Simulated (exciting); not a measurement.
Consider CuI (Marshite), space group F-43m.

```xyz
2
Lattice="0.0000 3.0315 3.0315 3.0315 0.0000 3.0315 3.0315 3.0315 0.0000" Properties=species:S:1:pos:R:3 pbc="T T T"
I     0.0000    0.0000    0.0000
Cu    4.5473    4.5473    4.5473
```

Absorber: atom 1, with 4 Cu at 2.63 Å (tetrahedral, site symmetry -43m). Method: exciting, all-electron LAPW+lo, PBE, exchange and screened direct term (singlet BSE), 4×4×4 shifted k points, 21 conduction bands, |G+q| up to 3 bohr⁻¹ (2 in the exchange term), full RPA screening with nempty = 45, Lorentzian half width 1.54 eV.

The database entry behind the starting cell differs from later determinations by our own check (about 0.15 % long (mineral sample)), so it need not match the best structure at ambient conditions.

What does the I L₃ spectrum look like, and is there a bound core exciton?

Bound core exciton? Undecided on this mesh: the first bright state (over 5 % of the brightest) lies at 0.07 eV from the Kohn–Sham onset and at -0.56 eV from the lowest bare transition of its own mesh. Maxima (height): 3.5 eV (0.81) and 10.0 eV (1.00).

Energy from the Kohn–Sham onset, core level to the lowest empty state found on the meshes used; Im ε in relative units:

```csv
E (eV),Im ε
-11.0,0.03
-10.5,0.03
-10.0,0.03
-9.5,0.03
-9.0,0.04
-8.5,0.04
-8.0,0.04
-7.5,0.05
-7.0,0.05
-6.5,0.05
-6.0,0.06
-5.5,0.07
-5.0,0.07
-4.5,0.08
-4.0,0.09
-3.5,0.11
-3.0,0.12
-2.5,0.15
-2.0,0.18
-1.5,0.22
-1.0,0.27
-0.5,0.35
0.0,0.45
0.5,0.55
1.0,0.64
1.5,0.70
2.0,0.74
2.5,0.77
3.0,0.80
3.5,0.81
4.0,0.80
4.5,0.79
5.0,0.78
5.5,0.78
6.0,0.80
6.5,0.83
7.0,0.85
7.5,0.87
8.0,0.89
8.5,0.93
9.0,0.96
9.5,0.99
10.0,1.00
10.5,0.99
11.0,0.97
11.5,0.94
12.0,0.92
12.5,0.91
13.0,0.90
13.5,0.88
14.0,0.85
14.5,0.80
15.0,0.76
15.5,0.73
16.0,0.71
16.5,0.70
17.0,0.70
17.5,0.70
18.0,0.71
18.5,0.71
19.0,0.69
```

Binding energies aren't converged on 64 k points, and fine structure above the first lines is partly noise of the mesh. The kernel cutoff is low for a compact core orbital, so the effect of exchange is a lower bound. The zero comes from the unshifted 4×4×4 ground-state mesh; it is exact only where the band minimum lies on that mesh. The conduction states carry no spin here, so the exchange coupling to the spinor core hole is only partly held. This core level is treated alone, with no coupling to its spin–orbit partner. The Kohn–Sham onset, 4474 eV, is no photon energy (tabulated edge of the element: 4557 eV): the scale needs a rigid shift. No quasiparticle correction widens the gap or stretches the bands. Vibrations and energy-dependent lifetimes are left out. The structure is a published determination, not relaxed.

Measured cost of this study's runs, whether or not they are used above (exciting, PBE, LAPW, CuI, 2 atoms, k-mesh 4×4×4), all on 4 MPI ranks of Arm Neoverse V1, shared host:

| run | empty bands | runs | wall time |
| --- | --- | --- | --- |
| SCF | – | 2 | 16 to 18 s each |
| core-level BSE | 21 | 1 | 10 min |

Each time is that of one step. Some steps read the files of earlier runs, which need not all be listed here.

[Banner, clock and machine lines of the logs are left out without a mark of their own.]

[Logs are printed without paths, hosts, clocks, repeated set-up lines and the standing remarks that a program may print on its own settings, such as how far it seeks lower states.]

[Hosts, paths, dates, database ids (printed as entryN), source tags and the programs' standing remarks are cut or masked in the printed files.]
